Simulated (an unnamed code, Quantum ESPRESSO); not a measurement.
# Calcium: vibrational entropy S against temperature, fitted and tested on a withheld row

System: Calcium, 1 Ca in the cell, space group Fm-3m. Cell as run: a = 3.879, b = 3.879, c = 3.879 Å, angles 60.0, 60.0, 60.0°, 1 atoms.

Method: DFT PBE, scalar-relativistic, plane waves, PseudoDojo norm-conserving pseudopotentials (Quantum ESPRESSO 7.5). Settings shared by all rows: cutoff 56 Ry, 12×12×12 k-mesh, Marzari-Vanderbilt occupations, smearing width 0.02 Ry, 4×4×4 q-mesh, acoustic sum rule “crystal”, DOS mesh 14×14×14. λ is 0.11 by Gaussian broadening on the dense mesh and 0.15 by the unnamed code's sums without a broadening; neither is converged in the meshes. These are harmonic frequencies at zero temperature: anharmonic shifts and linewidths and thermal expansion are left out. The relaxation ran at 56 Ry, under the 68 Ry recommended for these files; the stress of so short a basis can leave the cell about one per cent too small. The cutoff lies under the value recommended for these files.

Harmonic thermodynamic functions per atom, summed over the density of states scaled to three modes an atom; melting is ignored.

The table, with one value held back:

| temperature (K) | vibrational entropy S (J/mol-atom/K) |
| --- | --- |
| 0 | 0.00 |
| 50 | 5.49 |
| 100 | 16.54 |
| 200 | 31.79 |
| 300 | 41.50 |
| 400 | 48.53 |
| 500 | 54.03 |
| 600 | 58.54 |
| 700 | 62.36 |
| 800 | 65.68 |
| 900 | 68.61 |
| 1000 | ? |

Q: Choose a law, fit it, and give the withheld vibrational entropy S (temperature = 1000 K).

**Law.** At high temperature the harmonic entropy is S = 3R [ln(T/θ₀) + 1] + b/T², with kθ₀ the geometric mean of ħω, so S − 3R ln T is a straight line in 1/T² (3R = 24.943 J/(mol K), T in K). Only rows from 300 K up are used. In symbols, S − 3R ln T = c0 + c1 (10⁴/T²), with vibrational entropy S in J/mol-atom/K.

**Fit.** Least squares on 7 rows: the means are 0.0413953 for 10⁴/T² and -100.98 for S − 3R ln T; the sums about the means are Sxx = 0.00744136 and Sxy = 0.0222439. So c1 = Sxy/Sxx = 2.9892 and c0 = -100.98 − c1 × 0.0413953 = -101.104.

| temperature (K) | 10⁴/T² | S − 3R ln T | computed | fit | computed − fit |
| --- | --- | --- | --- | --- | --- |
| 300 | 0.11111 | -100.7717 | 41.50 | 41.500 | 0.000 |
| 400 | 0.0625 | -100.9175 | 48.53 | 48.530 | 0.000 |
| 500 | 0.04 | -100.9835 | 54.03 | 54.029 | 0.001 |
| 600 | 0.027778 | -101.0212 | 58.54 | 58.540 | 0.000 |
| 700 | 0.020408 | -101.0462 | 62.36 | 62.363 | -0.003 |
| 800 | 0.015625 | -101.0569 | 65.68 | 65.680 | 0.000 |
| 900 | 0.012346 | -101.0649 | 68.61 | 68.608 | 0.002 |

The intercept is 3R (1 − ln θ₀), so θ₀ = exp(1 − c0/3R) = 157 K, or 109 cm⁻¹.

**Prediction.** At temperature = 1000 K, 10⁴/T² = 0.01, the fit gives S − 3R ln T = -101.0741, so the law predicts 71.229 J/mol-atom/K. The computed value is 71.23 J/mol-atom/K, within one unit of its last digit of the prediction. The row lies beyond the fitted rows, so this is an extrapolation.

Measured cost of this study's runs, whether or not they are used above (PBE, Ca, 1 atom, k-mesh 12×12×12, cutoff 56 Ry, q-mesh 4×4×4), on shared hosts:

| program | run | hardware | wall time |
| --- | --- | --- | --- |
| Quantum ESPRESSO's ph.x | phonons by linear response | 4 MPI ranks of Arm Neoverse V1 | 32 min |
| Quantum ESPRESSO's matdyn.x | phonon density of states, Eliashberg function | 1 thread of Arm Neoverse V1 | 10 s |

Each time is that of one step. Some steps read the files of earlier runs, which need not all be listed here.

[Hosts, paths, dates, database ids (printed as entryN), source tags and the programs' standing remarks are cut or masked in the printed files.]
